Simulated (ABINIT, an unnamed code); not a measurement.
# LiTaO3 (R3c): G0W0 on several meshes in ABINIT

Wanted: mesh dependence and cost of G0W0 for LiTaO3 (R3c).

Calculated with ABINIT 10.8.3; LDA and many-body steps on it, plane waves.

**1. Starting point**

Symmetry: R3c, No. 161, trigonal system. Conventional cell: a = 5.154 Å, b = 5.154 Å, c = 13.783 Å, α = 90.00°, β = 90.00°, γ = 120.00°. Nearest to Li lie 6 O at 2.04 to 2.31 Å. Nearest to Ta lie 6 O at 1.91 to 2.07 Å. Nearest to O lie 2 Ta at 1.91 to 2.07 Å and 2 Li at 2.04 to 2.31 Å. Farther neighbours and most contacts between anions are not listed.

The cell and positions come from the Crystallography Open Database and are kept as given unless a step says otherwise. Spin-orbit coupling is left out unless a step names it.

**2. Empty states on the mesh, 4×4×4 mesh, 569 bands**

This step: ABINIT 10.8.3; DFT, LDA, plane waves, norm-conserving pseudopotentials.

The sums over transitions need many empty states on a uniform mesh; this step solves for them.

The input, run.abi:

```
acell 3*1.0 Angstrom
rprim 
  2.576999999999 1.487831643701 4.594333333300
  -2.576999999999 1.487831643701 4.594333333300
  -0.000000000000 -2.975663287402 4.594333333300
ntypat 3
znucl 3 73 8
natom 10
typat 1 1 2 2 3 3 3 3 3 3
xred 
  0.280800000000 0.280800000000 0.280800000000
  0.780800000000 0.780800000000 0.780800000000
  0.000900000000 0.000900000000 0.000900000000
  0.500900000000 0.500900000000 0.500900000000
  0.119270000000 0.363700000000 0.726430000000
  0.726430000000 0.119270000000 0.363700000000
  0.363700000000 0.726430000000 0.119270000000
  0.226430000000 0.863700000000 0.619270000000
  0.863700000000 0.619270000000 0.226430000000
  0.619270000000 0.226430000000 0.863700000000
pp_dirpath "pseudos"
pseudos "Li.upf, Ta.upf, O.upf"
ecut 36
ngkpt 4 4 4
nshiftk 1
shiftk 0 0 0
kptopt 1
chksymbreak 0
iscf -2
irdden 1
istwfk *1
nband 569
nbdbuf 50
tolwfr 1e-09
nstep 60
prtvol 0
indata_prefix "in"
outdata_prefix "out"
tmpdata_prefix "tmp"
```

Run with:

```console
> OMP_NUM_THREADS=1 mpirun -n 13 abinit run.abi > log
```

Numbers of over 12 decimals in the logs are rounded to 6 here.

The log of the run:

```text
.Version 10.8.3 of ABINIT. v10.8.2 released Aug 2026.

 Symmetries : space group R3 c (#161); Bravais hR (rhombohedral)
[... echo of the input left out ...]
== DATASET  1 ==================================================================
-   mpi_nproc: 13, omp_nthreads: 1 (-1 if OMP is not activated)

--- !DatasetInfo
iteration_state: {dtset: 1, }
dimensions: {natom: 10, nkpt: 13, mband: 569, nsppol: 1, nspinor: 1, nspden: 1, mpw: 7373, }
cutoff_energies: {ecut:  36.0, pawecutdg:  -1.0, }
[...]
5.91076    5.91289    5.92971    5.95067    5.95069    5.97955    5.99717    5.99737
   6.02092    6.04445    6.04696    6.04773    6.05097    6.05690    6.06492    6.08460
   6.13068
 prteigrs : prtvol=0 or 1, do not print more k-points.

== END DATASET(S) ==============================================================
================================================================================

 -outvars: echo values of variables after computation  --------
            nband         569
             nkpt          13
          spgroup         161
 [... the other variables as echoed above ...]

 Calculation completed.
```

Elapsed: 5.9 min, on 13 MPI ranks of Arm Neoverse V2, shared host; peak memory 2.2 GiB; 77 min of CPU time.

Numbers from this step:

| Property | Result |
| --- | --- |
| gap | 3.817 eV |
| k of the valence top | 0, 0, 0 |
| k of the conduction bottom | 0, 0, 0 |
| least direct gap | 3.817 eV |
| k points computed | 13 |
| lowest point of the top converged band, above the valence top | 149.0610 eV |

On this mesh the gap is 3.817 eV.

The density comes from a self-consistent run that is not shown.

**3. Screening, 4×4×4 mesh, 232 bands, screening to 141.5 eV**

The RPA dielectric matrix is built and inverted for each q.

This step: RPA screening on LDA, plane waves, norm-conserving pseudopotentials.

run.abi: that of step 2 with these lines changed.

```diff
@@ -28,10 +28,11 @@
 chksymbreak 0
-iscf -2
-irdden 1
 istwfk *1
-nband 569
-nbdbuf 50
-tolwfr 1e-09
-nstep 60
-prtvol 0
+occopt 1
+irdwfk 1
+optdriver 3
+nband 232
+ecuteps 5.2
+inclvkb 2
+awtr 1
+symchi 1
 indata_prefix "in"
```

Run with:

```console
> OMP_NUM_THREADS=1 mpirun -n 16 abinit run.abi > log
```

The log of the run:

```text
.Version 10.8.3 of ABINIT. v10.8.2 released Aug 2026.

 Symmetries : space group R3 c (#161); Bravais hR (rhombohedral)
[... echo of the input left out ...]
== DATASET  1 ==================================================================
-   mpi_nproc: 16, omp_nthreads: 1 (-1 if OMP is not activated)

--- !DatasetInfo
iteration_state: {dtset: 1, }
dimensions: {natom: 10, nkpt: 13, mband: 232, nsppol: 1, nspinor: 1, nspden: 1, mpw: 7373, }
cutoff_energies: {ecut:  36.0, pawecutdg:  -1.0, }
electrons: {nelect:   6.80000000E+01, charge:   0.00000000E+00, occopt:   1.00000000E+00, tsmear:   1.00000000E-02, }

 SCREENING: Calculation of the susceptibility and dielectric matrices

 Based on a program developped by R.W. Godby, V. Olevano, G. Onida, and L. Reining.
 Incorporated in ABINIT by V. Olevano, G.-M. Rignanese, and M. Torrent.
.Using double precision arithmetic ; gwpc =  8

[... cell and pseudopotentials left out ...]
--------------------------------------------------------------------------------

 ==== K-mesh for the wavefunctions ====
 Number of points in the irreducible wedge :    13
[... list of points left out ...]
 Together with  6 symmetry operations and time-reversal symmetry
 yields    64 points in the full Brillouin Zone.

 ==== Q-mesh for the screening function ====
 Number of points in the irreducible wedge :    13
[... list of points left out ...]
 Together with  6 symmetry operations and time-reversal symmetry
 yields    64 points in the full Brillouin Zone.

 setmesh: FFT mesh size selected  =    40x   40x   40
          total number of points  =        64000

 vcoul_init : cutoff-mode = AUXILIARY_FUNCTION
 q-points for optical limit:   1
     1)      0.000010    0.000020    0.000030

- screening: taking advantage of time-reversal symmetry
- Maximum band index for partially occupied states nbvw = 34
- Remaining bands to be divided among processors   nbcw = 198
- Number of bands treated by each node ~12

 Number of electrons calculated from density =   68.0000; Expected =   68.0000
 average of density, n =  0.095339
 r_s =    1.3579
 omega_plasma =   29.7845 [eV]

 calculating chi0 at frequencies [eV] :
  1    0.000000E+00    0.000000E+00
  2    0.000000E+00    2.978453E+01

--------------------------------------------------------------------------------
  q-point number  1        q = ( 0.000000, 0.000000, 0.000000) [r.l.u.]
--------------------------------------------------------------------------------
[... chi0 elements left out ...]
 For q-point:  0.000010 0.000020 0.000030
  dielectric constant =   4.9194
  dielectric constant without local fields =   5.3449

  Average fulfillment of the sum rule on Im[epsilon] for q-point    1 :     73.03  [%]
[... wings left out ...]
  q-point number  2        q = ( 0.250000, 0.000000, 0.000000) [r.l.u.]
--------------------------------------------------------------------------------
[... chi0 elements left out ...]
  Average fulfillment of the sum rule on Im[epsilon] for q-point    2 :     81.48  [%]

 [... 11 further q-points ...]
```

Elapsed: 5 min, on 16 MPI ranks; peak memory 14 GiB; 80 min of CPU time.

This step gave:

| Property | Result |
| --- | --- |
| ε∞ with local fields, on this mesh, along the program's q direction | 4.919 |
| the same without local fields | 5.345 |
| plasma frequency | 29.78 eV |
| plane waves in the screening matrix | 405 |

Local fields lower ε∞ by 8 %.

**4. 4×4×4**

The self-energy is evaluated for the states that the input lists, and the levels follow from it, in one-shot runs by the linearised quasiparticle equation.

This step: G0W0 on LDA, plane waves, norm-conserving pseudopotentials.

run.abi: that of step 3 with these lines changed.

```diff
@@ -31,8 +31,15 @@
 irdwfk 1
-optdriver 3
+optdriver 4
 nband 232
+gwcalctyp 0
+ecutsigx 36
+symsigma 1
+nkptgw 1
+kptgw 
+  0.0000000000 0.0000000000 0.0000000000
+bdgw 
+  33 36
 ecuteps 5.2
-inclvkb 2
-awtr 1
-symchi 1
+irdscr 1
+ppmodel 1
 indata_prefix "in"
```

The log of the run:

```text
.Version 10.8.3 of ABINIT. v10.8.2 released Aug 2026.

 Symmetries : space group R3 c (#161); Bravais hR (rhombohedral)
[... echo of the input left out ...]
== DATASET  1 ==================================================================
-   mpi_nproc: 16, omp_nthreads: 1 (-1 if OMP is not activated)

--- !DatasetInfo
iteration_state: {dtset: 1, }
dimensions: {natom: 10, nkpt: 13, mband: 232, nsppol: 1, nspinor: 1, nspden: 1, mpw: 7373, }
cutoff_energies: {ecut:  36.0, pawecutdg:  -1.0, }
electrons: {nelect:   6.80000000E+01, charge:   0.00000000E+00, occopt:   1.00000000E+00, tsmear:   1.00000000E-02, }

 SIGMA: Calculation of the GW corrections

 Based on a program developped by R.W. Godby, V. Olevano, G. Onida, and L. Reining.
 Incorporated in ABINIT by V. Olevano, G.-M. Rignanese, and M. Torrent.
.Using double precision arithmetic ; gwpc =  8

[... cell and pseudopotentials left out ...]
--------------------------------------------------------------------------------

 ==== K-mesh for the wavefunctions ====
 Number of points in the irreducible wedge :    13
[... list of points left out ...]
 Together with  6 symmetry operations and time-reversal symmetry
 yields    64 points in the full Brillouin Zone.

 ==== Q-mesh for screening function ====
 Number of points in the irreducible wedge :    13
[... list of points left out ...]
 Together with  6 symmetry operations and time-reversal symmetry
 yields    64 points in the full Brillouin Zone.

 vcoul_init : cutoff-mode = AUXILIARY_FUNCTION
 q-points for optical limit:   1
     1)      0.000010    0.000020    0.000030
 setmesh: FFT mesh size selected  =    60x   60x   60
          total number of points  =       216000

 Number of electrons calculated from density =   68.0000; Expected =   68.0000
 average of density, n =  0.095339
 r_s =    1.3579
 omega_plasma =   29.7845 [eV]

 === KS Band Gaps ===
  >>>> For spin  1
   Minimum direct gap =   3.8169 [eV], located at k-point      :   0.0000  0.0000  0.0000
   Fundamental gap    =   3.8169 [eV], Top of valence bands at :   0.0000  0.0000  0.0000
                                       Bottom of conduction at :   0.0000  0.0000  0.0000
 SIGMA fundamental parameters:
 PLASMON POLE MODEL  1
 number of plane-waves for SigmaX                 7325
 number of plane-waves for SigmaC and W            405
 number of plane-waves for wavefunctions          7325
 number of bands                                   232
 number of independent spin polarizations            1
 number of spinorial components                      1
 number of k-points in IBZ                          13
 number of q-points in IBZ                          13
 number of symmetry operations                       6
 number of k-points in BZ                           64
 number of q-points in BZ                           64
 number of frequencies for dSigma/dE                 9
 frequency step for dSigma/dE [eV]                0.25
 number of omega for Sigma on real axis              0
 max omega for Sigma on real axis  [eV]           0.00
 zcut for avoiding poles [eV]                     0.10

 EPSILON^-1 parameters (SCR file):
 dimension of the eps^-1 matrix on file            405
 dimension of the eps^-1 matrix used               405
 number of plane-waves for wavefunctions          7325
 number of bands                                   232
 number of q-points in IBZ                          13
 number of frequencies                               2
 number of real frequencies                          1
 number of imag frequencies                          1

 matrix elements of self-energy operator (all in [eV])

 Perturbative Calculation

--- !SelfEnergy_ee
iteration_state: {dtset: 1, }
kpoint     : [   0.000,    0.000,    0.000, ]
spin       : 1
KS_gap     :    3.817
QP_gap     :    5.720
Delta_QP_KS:    1.903
data: !SigmaeeData |
     Band     E0 <VxcDFT>   SigX SigC(E0)      Z dSigC/dE  Sig(E)    E-E0       E
       33   3.889 -19.694 -24.906   4.647   0.779  -0.284 -20.134  -0.440   3.449
       34   3.889 -19.694 -24.906   4.647   0.779  -0.284 -20.134  -0.440   3.449
       35   7.706 -15.964  -9.978  -4.218   0.828  -0.208 -14.500   1.463   9.169
       36   7.706 -15.964  -9.978  -4.218   0.828  -0.208 -14.500   1.463   9.169

== END DATASET(S) ==============================================================
================================================================================

 -outvars: echo values of variables after computation  --------
           etotal      0.0000000000E+00
            nband         232
             nkpt          13
          spgroup         161
 [... the other variables as echoed above ...]

 Calculation completed.
```

The job ended after 9.2 s (16 MPI ranks; peak memory 6.5 GiB).

Numbers from this step:

```yaml
g0w0_gap_on_the_points_computed: 5.720 eV
starting_gap_on_the_mesh: 3.817 eV
k_of_the_valence_top: 0, 0, 0
k_of_the_conduction_bottom: 0, 0, 0
z_at_the_valence_top: 0.779
z_at_the_conduction_bottom: 0.828
least_direct_g0w0_gap_on_the_computed_points: 5.720 eV
```

The gap on the mesh goes from 3.82 eV to 5.72 eV, a correction of +1.90 eV.

**5. Empty states on the mesh, 2×2×2 mesh, 254 bands**

This step: DFT, LDA, plane waves, norm-conserving pseudopotentials.

run.abi: that of step 4 with these lines changed.

```diff
@@ -23,3 +23,3 @@
 ecut 36
-ngkpt 4 4 4
+ngkpt 2 2 2
 nshiftk 1
@@ -28,18 +28,10 @@
 chksymbreak 0
+iscf -2
+irdden 1
 istwfk *1
-occopt 1
-irdwfk 1
-optdriver 4
-nband 232
-gwcalctyp 0
-ecutsigx 36
-symsigma 1
-nkptgw 1
-kptgw 
-  0.0000000000 0.0000000000 0.0000000000
-bdgw 
-  33 36
-ecuteps 5.2
-irdscr 1
-ppmodel 1
+nband 254
+nbdbuf 22
+tolwfr 1e-09
+nstep 60
+prtvol 0
 indata_prefix "in"
```

Run with:

```console
> OMP_NUM_THREADS=4 mpirun -n 4 abinit run.abi > log
```

The log of the run:

```text
.Version 10.8.3 of ABINIT. v10.8.2 released Aug 2026.

 Symmetries : space group R3 c (#161); Bravais hR (rhombohedral)
[... echo of the input left out ...]
== DATASET  1 ==================================================================
-   mpi_nproc: 4, omp_nthreads: 4 (-1 if OMP is not activated)

--- !DatasetInfo
iteration_state: {dtset: 1, }
dimensions: {natom: 10, nkpt: 4, mband: 254, nsppol: 1, nspinor: 1, nspden: 1, mpw: 7372, }
cutoff_energies: {ecut:  36.0, pawecutdg:  -1.0, }
[...]
3.14130    3.14234    3.14234    3.15317    3.15317    3.15890    3.19767    3.19767
   3.20302    3.21373    3.23200    3.23200    3.24161    3.24162    3.25281    3.26787
   3.29920    3.30297    3.31140    3.31291    3.32941    3.34660
 prteigrs : prtvol=0 or 1, do not print more k-points.

== END DATASET(S) ==============================================================
================================================================================

 -outvars: echo values of variables after computation  --------
            nband         254
             nkpt           4
          spgroup         161
 [... the other variables as echoed above ...]

 Calculation completed.
```

The job ended after 53 s (4 MPI ranks; peak memory 0.55 GiB).

Numbers from this step:

| Property | Result |
| --- | --- |
| gap | 3.817 eV |
| k of the valence top | 0, 0, 0 |
| k of the conduction bottom | 0, 0, 0 |
| least direct gap | 3.817 eV |
| k points computed | 4 |
| lowest point of the top converged band, above the valence top | 80.1664 eV |

On this mesh the gap is 3.817 eV.

**6. Screening, 2×2×2 mesh, 232 bands, screening to 141.5 eV**

This step: RPA screening on LDA, plane waves, norm-conserving pseudopotentials.

run.abi: that of step 5 with these lines changed.

```diff
@@ -28,10 +28,11 @@
 chksymbreak 0
-iscf -2
-irdden 1
 istwfk *1
-nband 254
-nbdbuf 22
-tolwfr 1e-09
-nstep 60
-prtvol 0
+occopt 1
+irdwfk 1
+optdriver 3
+nband 232
+ecuteps 5.2
+inclvkb 2
+awtr 1
+symchi 1
 indata_prefix "in"
```

Run with:

```console
> OMP_NUM_THREADS=1 mpirun -n 16 abinit run.abi > log
```

The log of the run:

```text
.Version 10.8.3 of ABINIT. v10.8.2 released Aug 2026.

 Symmetries : space group R3 c (#161); Bravais hR (rhombohedral)
[... echo of the input left out ...]
== DATASET  1 ==================================================================
-   mpi_nproc: 16, omp_nthreads: 1 (-1 if OMP is not activated)

--- !DatasetInfo
iteration_state: {dtset: 1, }
dimensions: {natom: 10, nkpt: 4, mband: 232, nsppol: 1, nspinor: 1, nspden: 1, mpw: 7372, }
cutoff_energies: {ecut:  36.0, pawecutdg:  -1.0, }
electrons: {nelect:   6.80000000E+01, charge:   0.00000000E+00, occopt:   1.00000000E+00, tsmear:   1.00000000E-02, }

 SCREENING: Calculation of the susceptibility and dielectric matrices

 Based on a program developped by R.W. Godby, V. Olevano, G. Onida, and L. Reining.
 Incorporated in ABINIT by V. Olevano, G.-M. Rignanese, and M. Torrent.
.Using double precision arithmetic ; gwpc =  8

[... cell and pseudopotentials left out ...]
--------------------------------------------------------------------------------

 ==== K-mesh for the wavefunctions ====
 Number of points in the irreducible wedge :     4
[... list of points left out ...]
 Together with  6 symmetry operations and time-reversal symmetry
 yields     8 points in the full Brillouin Zone.

 ==== Q-mesh for the screening function ====
 Number of points in the irreducible wedge :     4
[... list of points left out ...]
 Together with  6 symmetry operations and time-reversal symmetry
 yields     8 points in the full Brillouin Zone.

 setmesh: FFT mesh size selected  =    40x   40x   40
          total number of points  =        64000

 vcoul_init : cutoff-mode = AUXILIARY_FUNCTION
 q-points for optical limit:   1
     1)      0.000010    0.000020    0.000030

- screening: taking advantage of time-reversal symmetry
- Maximum band index for partially occupied states nbvw = 34
- Remaining bands to be divided among processors   nbcw = 198
- Number of bands treated by each node ~12

 Number of electrons calculated from density =   68.0000; Expected =   68.0000
 average of density, n =  0.095339
 r_s =    1.3579
 omega_plasma =   29.7845 [eV]

 calculating chi0 at frequencies [eV] :
  1    0.000000E+00    0.000000E+00
  2    0.000000E+00    2.978453E+01

--------------------------------------------------------------------------------
  q-point number  1        q = ( 0.000000, 0.000000, 0.000000) [r.l.u.]
--------------------------------------------------------------------------------
[... chi0 elements left out ...]
 For q-point:  0.000010 0.000020 0.000030
  dielectric constant =   5.2584
  dielectric constant without local fields =   5.7145

  Average fulfillment of the sum rule on Im[epsilon] for q-point    1 :     73.02  [%]
[... wings left out ...]
  q-point number  2        q = ( 0.500000, 0.000000, 0.000000) [r.l.u.]
--------------------------------------------------------------------------------
[... chi0 elements left out ...]
  Average fulfillment of the sum rule on Im[epsilon] for q-point    2 :     77.72  [%]

 [... 2 further q-points ...]
```

The job ended after 27 s (16 MPI ranks; peak memory 6.2 GiB).

Numbers from this step:

```
ε∞ with local fields, on this mesh, along the program's q direction : 5.258
the same without local fields                                       : 5.715
plasma frequency                                                    : 29.78 eV
plane waves in the screening matrix                                 : 405
```

(Continued in part 2 of 2.)

[Paths, hosts, dates, memory and timing lines, banners, echoed tables and standing remarks are left out of the program output.]

[Logs are printed without paths, hosts, clocks, repeated set-up lines and the standing remarks that a program may print on its own settings, such as how far it seeks lower states.]

[Runs of the session that timed out or met a known fault of the program may be left out.]

[Hosts, paths, dates, database ids (printed as entryN), source tags and the programs' standing remarks are cut or masked in the printed files.]

[G0W0 gaps are taken among the corrected bands and points alone; a level outside them can change the order at an edge.]

[Where the unnamed code stands beside ABINIT at settings called matched, ABINIT's density can come from a denser mesh and the files from another edition; pairs whose starting gaps differed by over 0.03 eV were left out, so agreement reads better than it is.]
